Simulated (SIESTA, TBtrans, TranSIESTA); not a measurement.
# point contact of two Cu(111) tips, apexes (Cu and Cu) 2.92 Å apart as built, 3 x 3 cell (relaxed at zero bias, lead layers held): electron transport, part 3 of 4

The experiment to be met: in break junctions of the monovalent metals, Cu among them, the last plateau before tunnelling lies close to 1 G0 and is taken as a one-atom contact (Quantum properties of atomic-sized conductors (review, 2002), arXiv cond-mat/0208239). Which level of theory is enough for the transmission of point contact of two Cu(111) tips, apexes (Cu and Cu) 2.92 Å apart as built, 3 x 3 cell (relaxed at zero bias, lead layers held)? The current runs along the third cell vector; the first and last atoms are layers of the leads.

SIESTA 5.4.2, TBtrans 5.4.2 and TranSIESTA 5.4.2; PBE, numerical atomic orbitals (SZP), PseudoDojo norm-conserving files converted to PSML; other levels are named step by step (the session's first sound run).

So far, transmission at the Fermi level: step 5 (T(E) at 0 V, case PBE, SZP, periodic) 0.691; step 7 (case basis SZ) 0.327. Also open channels of the lead: step 5 7.31.

In doubt: a PseudoDojo file used here is known to give poor structures and forces (steps 8, 9, 12, 13), which bears on pressures, cells, forces and phonons.

### Step 8. The junction at zero bias, case basis DZP

This step: PBE, numerical atomic orbitals (DZP), PseudoDojo norm-conserving files converted to PSML; periodic run of the junction (SIESTA 5.4.2).

Changed here: basis DZP. A smaller basis is cheaper as a rule and a larger one more complete; the conductance shows what that is worth. The electrode was run again at this level first.

The input, DEV.fdf:

```
SystemLabel DEV
NumberOfAtoms 71
NumberOfSpecies 1
%block ChemicalSpeciesLabel
  1 29 Cu
%endblock ChemicalSpeciesLabel
LatticeConstant 1.0 Ang
%block LatticeVectors
  7.721606 0.000000 0.000000
  3.860803 6.687107 0.000000
  0.000000 0.000000 23.725394
%endblock LatticeVectors
AtomicCoordinatesFormat Ang
%block AtomicCoordinatesAndAtomicSpecies
  0.000000 0.000000 1.050777 1
  1.286934 2.229036 1.050777 1
  2.573869 4.458071 1.050777 1
  2.573869 0.000000 1.050777 1
  3.860803 2.229036 1.050777 1
  5.147737 4.458071 1.050777 1
  5.147737 0.000000 1.050777 1
  6.434672 2.229036 1.050777 1
  7.721606 4.458071 1.050777 1
  1.286934 0.743012 3.152332 1
  2.573869 2.972048 3.152332 1
  3.860803 5.201083 3.152332 1
  3.860803 0.743012 3.152332 1
  5.147737 2.972048 3.152332 1
  6.434672 5.201083 3.152332 1
  6.434672 0.743012 3.152332 1
  7.721606 2.972048 3.152332 1
  9.008540 5.201083 3.152332 1
  2.573869 1.486024 5.253887 1
  3.860803 3.715059 5.253887 1
  5.147737 5.944095 5.253887 1
  5.147737 1.486024 5.253887 1
  6.434672 3.715059 5.253887 1
  7.721606 5.944095 5.253887 1
  7.721606 1.486024 5.253887 1
  9.008540 3.715059 5.253887 1
  10.295475 5.944095 5.253887 1
  5.147659 4.404058 7.149948 1
  3.907466 2.255967 7.149956 1
  6.387863 2.255966 7.149950 1
  5.147740 2.972048 9.056282 1
  5.147710 2.972035 12.553180 1
  5.147483 4.399939 14.468432 1
  3.910581 2.257778 14.467975 1
  6.384196 2.257880 14.468431 1
  2.573869 1.486024 16.369952 1
  3.860803 3.715059 16.369952 1
  5.147737 5.944095 16.369952 1
  5.147737 1.486024 16.369952 1
  6.434672 3.715059 16.369952 1
  7.721606 5.944095 16.369952 1
  7.721606 1.486024 16.369952 1
  9.008540 3.715059 16.369952 1
  10.295475 5.944095 16.369952 1
  0.000000 0.000000 18.471507 1
  1.286934 2.229036 18.471507 1
  2.573869 4.458071 18.471507 1
  2.573869 0.000000 18.471507 1
  3.860803 2.229036 18.471507 1
  5.147737 4.458071 18.471507 1
  5.147737 0.000000 18.471507 1
  6.434672 2.229036 18.471507 1
  7.721606 4.458071 18.471507 1
  1.286934 0.743012 20.573062 1
  2.573869 2.972048 20.573062 1
  3.860803 5.201083 20.573062 1
  3.860803 0.743012 20.573062 1
  5.147737 2.972048 20.573062 1
  6.434672 5.201083 20.573062 1
  6.434672 0.743012 20.573062 1
  7.721606 2.972048 20.573062 1
  9.008540 5.201083 20.573062 1
  2.573869 1.486024 22.674617 1
  3.860803 3.715059 22.674617 1
  5.147737 5.944095 22.674617 1
  5.147737 1.486024 22.674617 1
  6.434672 3.715059 22.674617 1
  7.721606 5.944095 22.674617 1
  7.721606 1.486024 22.674617 1
  9.008540 3.715059 22.674617 1
  10.295475 5.944095 22.674617 1
%endblock AtomicCoordinatesAndAtomicSpecies
XC.Functional GGA
XC.Authors PBE
PAO.BasisSize DZP
PAO.EnergyShift 0.01 Ry
PAO.SplitNorm 0.15
Mesh.Cutoff 300 Ry
ElectronicTemperature 300 K
Spin non-polarized
MaxSCFIterations 200
SCF.MustConverge true
SCF.DM.Tolerance 0.0001
SCF.H.Tolerance 0.001 eV
SCF.Mixer.Method Pulay
SCF.Mixer.Weight 0.05
SCF.Mixer.History 10
WriteMullikenPop 1
%block kgrid.MonkhorstPack
  4 0 0 0.0
  0 4 0 0.0
  0 0 2 0.0
%endblock kgrid.MonkhorstPack
%block TS.Elecs
  Left
  Right
%endblock TS.Elecs
%block TS.Elec.Left
  HS ELEC.TSHS
  chemical-potential Left
  semi-inf-direction -A3
  electrode-position 1
  bulk false
  Eta 0.0001 eV
  Out-of-core true
  tbt.Out-of-core false
%endblock TS.Elec.Left
%block TS.Elec.Right
  HS ELEC.TSHS
  chemical-potential Right
  semi-inf-direction +A3
  electrode-position end -1
  bulk false
  Eta 0.0001 eV
  Out-of-core true
  tbt.Out-of-core false
%endblock TS.Elec.Right
%block TS.ChemPots
  Left
  Right
%endblock TS.ChemPots
%block TS.ChemPot.Left
  mu V/2
  contour.eq
    begin
      C-Left
      T-Left
    end
%endblock TS.ChemPot.Left
%block TS.Contour.C-Left
  part circle
  from -130.0 eV + V/2 to -10 kT + V/2
  points 40
  method g-legendre
%endblock TS.Contour.C-Left
%block TS.Contour.T-Left
  part tail
  from prev to inf
  points 10
  method g-fermi
%endblock TS.Contour.T-Left
%block TS.ChemPot.Right
  mu -V/2
  contour.eq
    begin
      C-Right
      T-Right
    end
%endblock TS.ChemPot.Right
%block TS.Contour.C-Right
  part circle
  from -130.0 eV - V/2 to -10 kT - V/2
  points 40
  method g-legendre
%endblock TS.Contour.C-Right
%block TS.Contour.T-Right
  part tail
  from prev to inf
  points 10
  method g-fermi
%endblock TS.Contour.T-Right
TS.Elecs.Neglect.Principal true
TS.Contours.Eq.Pole 2.5 eV
%block TS.Contours.nEq
  neq
%endblock TS.Contours.nEq
%block TS.Contour.nEq.neq
  part line
  from -|V|/2 - 5 kT to |V|/2 + 5 kT
  delta 0.02 eV
  method mid-rule
%endblock TS.Contour.nEq.neq
SaveElectrostaticPotential true
DM.UseSaveDM true
SolutionMethod diagon
TS.HS.Save true
```

Run with:

```
$ OMP_NUM_THREADS=1 mpirun -n 8 siesta DEV.fdf > dzp.scf0.out
```

Log:

```text
[...]
initatomlists: Number of atoms, orbitals, and projectors:     71  1349  1278
siesta: k-grid: Number of k-points = 23
Attempting to read DM from file... Failed...
InitMesh: MESH = 72 x 72 x 250 = 1296000
[...]
iscf     Eharris(eV)        E_KS(eV)     FreeEng(eV)     dDmax    Ef(eV) dHmax(eV)
[...]
scf:   22  -366221.890361  -366221.890359  -366221.945903  0.000079 -1.863985  0.002769
   scf:   23  -366221.890365  -366221.890363  -366221.945909  0.000214 -1.863989  0.001897
   scf:   24  -366221.890351  -366221.890357  -366221.945909  0.000116 -1.864400  0.000904
   scf:   25  -366221.890364  -366221.890361  -366221.945910  0.000068 -1.864522  0.000581
[...]
SCF Convergence by DM+H criterion
max |DM_out - DM_in|         :     0.0000681359
max |H_out - H_in|      (eV) :     0.0005814249
SCF cycle converged after 25 iterations
siesta:         Total = -366221.890361
siesta:         Fermi =      -1.864522
dhscf: Vacuum level (max, mean) =    2.332214    1.983473 eV
Job completed
```

The job ended after 32 min (8 MPI ranks of Arm Neoverse N1, shared host; peak memory 2.1 GiB).

The largest force on an atom between the electrode layers is 0.64 eV/Å; atoms there that the relaxation held count too.

### Step 9. T(E) at 0 V, case basis DZP

This step: PBE, numerical atomic orbitals (DZP), PseudoDojo norm-conserving files converted to PSML; Hamiltonian of the periodic cell between leads' self-energies (TBtrans 5.4.2).

The input, TBT.fdf:

```
TS.Voltage 0 eV
TBT.HS DEV.TSHS
%block TBT.k
  4 0 0 0.0
  0 4 0 0.0
  0 0 1 0.0
%endblock TBT.k
%block TBT.Contour.line
  from -1.02 eV to 1.02 eV
  delta 0.04 eV
  method mid-rule
%endblock TBT.Contour.line
TBT.T.Bulk true
TBT.DOS.Gf true
TBT.T.Eig 5
TBT.Elecs.Eta 0.0001 eV
%include DEV.fdf
```

Run with:

```
$ OMP_NUM_THREADS=1 mpirun -n 8 tbtrans TBT.fdf > dzp.tbt0.out
```

Log:

```text
[set-up: chosen lines alone; mixer, timer, moment and ruler lines and repeats of a warning are left out throughout]
                           *  WELCOME TO TBtrans  *
reinit: Reading from file TBT.fdf
reinit: System Label: DEV
tbt: Number of transport k-points = 10
tbt: Electronic temperature (reference)             =  300.0000 K
tbt: No applied bias
tbt:           >> Electrodes <<
tbt: >> Left
tbt:   Chemical shift                               =    0.000000 eV
tbt:   Electronic temperature                       =  300.000000 K
[...]
tbt:   Electronic temperature                       =  300.000000 K
tbt:   Electrode self-energy imaginary Eta          =  0.1000E-03 eV
ts:              >> TBtrans contour <<
 Left principal cell is perfect!
 Right principal cell is perfect!
Region (17): [A]-device
  [ 28 -- 44 ]
  [ 1 -- 27 ]
  [ 28 -- 32 ]
  [ 45 -- 71 ]
  [ 32 -- 44 ]
Region (2): [TRI] device region
tbt: [memory] sum of electrode and sparse: 55.774 MB
tbt: Estimated file size of DEV.TBT.nc: 2.653 MB
[...]
Currents (ensure entire Fermi function window):
Left -> Right, V [V] / I [A]:  0.00000     V /  0.00000     A
Left -> Right, V [V] / P [W]:  0.00000     V /  0.00000     W
```

Wall time 25 min (8 MPI ranks); peak memory 1.3 GiB.

One spin. Table of transmission by energy, zero at the Fermi level:

```csv
energy (eV),transmission
-1.000,0.294
-0.920,0.300
-0.800,0.350
-0.720,0.349
-0.600,0.408
-0.520,0.458
-0.440,0.469
-0.320,0.530
-0.240,0.592
-0.160,0.673
-0.080,0.717
-0.040,0.622
0.000,0.536
0.040,0.507
0.160,0.502
0.240,0.516
0.320,0.533
0.440,0.562
0.520,0.581
0.600,0.601
0.720,0.630
0.800,0.646
0.920,0.589
1.000,0.593
```

The conductance is 0.562 G0, 14 % under that of the case PBE, SZP, periodic. At the Fermi level one eigenchannel carries it, with T = 0.53 (means over the transverse mesh).

### Step 10. The junction at zero bias, case functional LDA

This step: LDA, numerical atomic orbitals (SZP), PseudoDojo norm-conserving files converted to PSML; periodic run of the junction (SIESTA 5.4.2).

Changed here: functional LDA. The functional moves the levels of the channel against the Fermi level. The electrode was run again at this level first.

DEV.fdf, as its differences from that of step 8:

```diff
@@ -86,5 +86,5 @@
 %endblock AtomicCoordinatesAndAtomicSpecies
-XC.Functional GGA
-XC.Authors PBE
-PAO.BasisSize DZP
+XC.Functional LDA
+XC.Authors PW92
+PAO.BasisSize SZP
 PAO.EnergyShift 0.01 Ry
```

Run with:

```
$ OMP_NUM_THREADS=1 mpirun -n 8 siesta DEV.fdf > lda.scf0.out
```

Log:

```text
[...]
initatomlists: Number of atoms, orbitals, and projectors:     71   923  1278
siesta: k-grid: Number of k-points = 23
Attempting to read DM from file... Failed...
InitMesh: MESH = 72 x 72 x 250 = 1296000
[...]
iscf     Eharris(eV)        E_KS(eV)     FreeEng(eV)     dDmax    Ef(eV) dHmax(eV)
[...]
scf:   24  -365901.948710  -365901.948708  -365901.997842  0.000058 -2.263972  0.001900
   scf:   25  -365901.948705  -365901.948706  -365901.997844  0.000020 -2.264088  0.001430
   scf:   26  -365901.948699  -365901.948703  -365901.997844  0.000029 -2.264088  0.001068
   scf:   27  -365901.948701  -365901.948702  -365901.997845  0.000015 -2.264137  0.000941
[...]
SCF Convergence by DM+H criterion
max |DM_out - DM_in|         :     0.0000153859
max |H_out - H_in|      (eV) :     0.0009413037
SCF cycle converged after 27 iterations
siesta:         Total = -365901.948702
siesta:         Fermi =      -2.264137
dhscf: Vacuum level (max, mean) =    2.043000    1.658952 eV
Job completed
```

Wall time 14 min (8 MPI ranks); peak memory 1.8 GiB.

The largest force on an atom between the electrode layers is 0.83 eV/Å; atoms there that the relaxation held count too.

### Step 11. Transmission at zero bias, case functional LDA

This step: LDA, numerical atomic orbitals (SZP), PseudoDojo norm-conserving files converted to PSML; Hamiltonian of the periodic cell between leads' self-energies (TBtrans 5.4.2).

TBT.fdf is that of step 9.

Run with:

```
$ OMP_NUM_THREADS=1 mpirun -n 8 tbtrans TBT.fdf > lda.tbt0.out
```

Log:

```text
[set-up: chosen lines alone; mixer, timer, moment and ruler lines and repeats of a warning are left out throughout]
                           *  WELCOME TO TBtrans  *
reinit: Reading from file TBT.fdf
reinit: System Label: DEV
tbt: Number of transport k-points = 10
tbt: Electronic temperature (reference)             =  300.0000 K
tbt: No applied bias
tbt:           >> Electrodes <<
tbt: >> Left
tbt:   Chemical shift                               =    0.000000 eV
tbt:   Electronic temperature                       =  300.000000 K
[...]
tbt:   Electronic temperature                       =  300.000000 K
tbt:   Electrode self-energy imaginary Eta          =  0.1000E-03 eV
ts:              >> TBtrans contour <<
 Left principal cell is perfect!
 Right principal cell is perfect!
Region (17): [A]-device
  [ 28 -- 44 ]
  [ 1 -- 27 ]
  [ 28 -- 32 ]
  [ 45 -- 71 ]
  [ 32 -- 44 ]
Region (2): [TRI] device region
tbt: [memory] sum of electrode and sparse: 30.491 MB
tbt: Estimated file size of DEV.TBT.nc: 1.822 MB
[...]
Currents (ensure entire Fermi function window):
Left -> Right, V [V] / I [A]:  0.00000     V /  0.00000     A
Left -> Right, V [V] / P [W]:  0.00000     V /  0.00000     W
```

It took 8.5 min on 8 MPI ranks; peak memory 0.81 GiB.

One spin. Table of transmission by energy, zero at the Fermi level:

```csv
energy (eV),transmission
-1.000,0.256
-0.960,0.263
-0.880,0.279
-0.840,0.288
-0.800,0.297
-0.720,0.321
-0.680,0.362
-0.640,0.365
-0.560,0.364
-0.520,0.391
-0.440,0.453
-0.400,0.451
-0.360,0.462
-0.280,0.507
-0.240,0.538
-0.200,0.569
-0.120,0.632
-0.080,0.665
-0.040,0.702
0.000,0.723
0.040,0.589
0.080,0.515
0.120,0.493
0.200,0.489
0.240,0.493
0.280,0.500
0.360,0.517
0.400,0.526
0.440,0.536
0.520,0.557
0.560,0.567
0.640,0.589
0.680,0.599
0.720,0.610
0.800,0.630
0.840,0.639
0.880,0.646
0.960,0.603
1.000,0.600
```

The conductance is 0.660 G0, 1.3 % over that of the case PBE, SZP, periodic. At the Fermi level one eigenchannel carries it, with T = 0.72 (means over the transverse mesh).

### Step 12. T(E) at 0 V, case transverse k mesh 1×1

This step: PBE, numerical atomic orbitals (SZP), PseudoDojo norm-conserving files converted to PSML; Hamiltonian of the periodic cell between leads' self-energies (TBtrans 5.4.2).

Changed here: transverse k mesh 1×1. Tunnelling and scattering vary across the zone, so the transverse mesh is tested.

TBT.fdf, as its differences from that of step 11:

```diff
@@ -3,4 +3,4 @@
 %block TBT.k
-  4 0 0 0.0
-  0 4 0 0.0
+  1 0 0 0.0
+  0 1 0 0.0
   0 0 1 0.0
```

Run with:

```
$ OMP_NUM_THREADS=1 mpirun -n 8 tbtrans TBT.fdf > gamma.tbt0.out
```

Log:

```text
[set-up: chosen lines alone; mixer, timer, moment and ruler lines and repeats of a warning are left out throughout]
                           *  WELCOME TO TBtrans  *
reinit: Reading from file TBT.fdf
reinit: System Label: DEV
tbt: Number of transport k-points = 1
tbt: Electronic temperature (reference)             =  300.0000 K
tbt: No applied bias
tbt:           >> Electrodes <<
tbt: >> Left
tbt:   Chemical shift                               =    0.000000 eV
tbt:   Electronic temperature                       =  300.000000 K
[...]
tbt:   Electronic temperature                       =  300.000000 K
tbt:   Electrode self-energy imaginary Eta          =  0.1000E-03 eV
ts:              >> TBtrans contour <<
 Left principal cell is perfect!
 Right principal cell is perfect!
Region (17): [A]-device
  [ 28 -- 44 ]
  [ 1 -- 27 ]
  [ 28 -- 32 ]
  [ 45 -- 71 ]
  [ 32 -- 44 ]
Region (2): [TRI] device region
tbt: [memory] sum of electrode and sparse: 30.948 MB
tbt: Estimated file size of DEV.TBT.nc: 195.805 kB
[...]
Currents (ensure entire Fermi function window):
Left -> Right, V [V] / I [A]:  0.00000     V /  0.00000     A
Left -> Right, V [V] / P [W]:  0.00000     V /  0.00000     W
```

Run time: 51 s. Hardware: 8 MPI ranks; peak memory 0.81 GiB.

One spin. Transmission against energy, zero at the Fermi level:

```csv
energy (eV),transmission
-1.000,0.272
-0.920,0.287
-0.800,0.223
-0.720,0.518
-0.680,0.989
-0.600,0.196
-0.520,0.538
-0.480,0.999
-0.440,0.686
-0.320,0.221
-0.240,0.167
-0.160,0.147
-0.040,0.137
0.000,0.137
0.040,0.137
0.160,0.144
0.240,0.153
0.320,0.164
0.440,0.187
0.520,0.208
0.600,0.232
0.720,0.280
0.800,0.320
0.920,0.395
1.000,0.458
```

The conductance is 0.137 G0, 0.21 times that of the case PBE, SZP, periodic. The largest eigenchannels at the Fermi level pass 0.13, 0.0014 and 0.0014.

### Step 13. The junction at zero bias

This step: PBE, numerical atomic orbitals (SZP), PseudoDojo norm-conserving files converted to PSML; open system by non-equilibrium Green functions (TranSIESTA 5.4.2).

Changed here: open boundaries. A periodic run needs no contour and no self-energies in its cycle; at zero bias it agrees with the open one where the leads screen well.

DEV.fdf, as its differences from that of step 10:

```diff
@@ -86,4 +86,4 @@
 %endblock AtomicCoordinatesAndAtomicSpecies
-XC.Functional LDA
-XC.Authors PW92
+XC.Functional GGA
+XC.Authors PBE
 PAO.BasisSize SZP
@@ -96,4 +96,6 @@
 SCF.MustConverge true
-SCF.DM.Tolerance 0.0001
-SCF.H.Tolerance 0.001 eV
+SCF.DM.Tolerance 0.002
+SCF.H.Tolerance 0.03 eV
+TS.SCF.DM.Tolerance 0.0001
+TS.SCF.H.Tolerance 2.205e-04 Ry
 SCF.Mixer.Method Pulay
@@ -188,3 +190,5 @@
 DM.UseSaveDM true
-SolutionMethod diagon
-TS.HS.Save true
+SolutionMethod transiesta
+TS.Voltage 0 eV
+TS.SCF.dQ.Converge false
+TS.Contours.nEq.Eta 0.005 eV
```

Run with:

```
$ OMP_NUM_THREADS=1 mpirun -n 8 siesta DEV.fdf > open.scf0.out
```

Log:

```text
[...]
initatomlists: Number of atoms, orbitals, and projectors:     71   923  1278
siesta: k-grid: Number of k-points = 23
ts: Voltage                                         =    0.0000 Volts
Attempting to read DM, EDM from TSDE file... Failed...
Attempting to read DM from file... Failed...
InitMesh: MESH = 72 x 72 x 250 = 1296000
[...]
iscf     Eharris(eV)        E_KS(eV)     FreeEng(eV)     dDmax    Ef(eV) dHmax(eV)
[...]
ts-scf:    7  -366243.233870  -366233.416859  -366233.416859  0.043739 -2.780752  0.470051
ts-q:   319.700   511.753     1.620   511.097     3.113  0.154E+01
ts-scf:    8  -366233.779206  -366233.582173  -366233.582173  0.002765 -2.780752  0.082255
ts-q:   319.681   511.752     1.618   511.083     3.112  0.150E+01
ts-scf:    9  -366233.462077  -366233.542957  -366233.542957  0.002106 -2.780752  0.148704
ts-q:   319.687   511.752     1.618   511.063     3.111  0.148E+01
ts-scf:   10  -366233.573556  -366233.567407  -366233.567407  0.001158 -2.780752  0.064704
[...]
Total charge                  [Q]  :   1349.86777
Excess charge                [dQ]  :  8.67769E-01
siesta:         Total = -366201.404832
siesta:         Fermi =      -2.780752
dhscf: Vacuum level (max, mean) =    0.880934    0.408260 eV
Job completed
```

It took 25 min on 8 MPI ranks; peak memory 2.1 GiB.

The run finished with changed settings (negf = true); it serves as a test.

The cycle met its tolerances with 0.87 electrons too many, so this case is not a sound solution and its transmission is not used. The charge balance is the check that shows it.

[end of part 3 of 4]

[Logs are printed without paths, hosts, clocks, repeated set-up lines and the standing remarks that a program may print on its own settings, such as how far it seeks lower states.]

[Hosts, paths, dates, database ids (printed as entryN), source tags and the programs' standing remarks are cut or masked in the printed files.]

[The hand estimate by Mott's formula is printed only where it lies within 25 % of the full integral.]
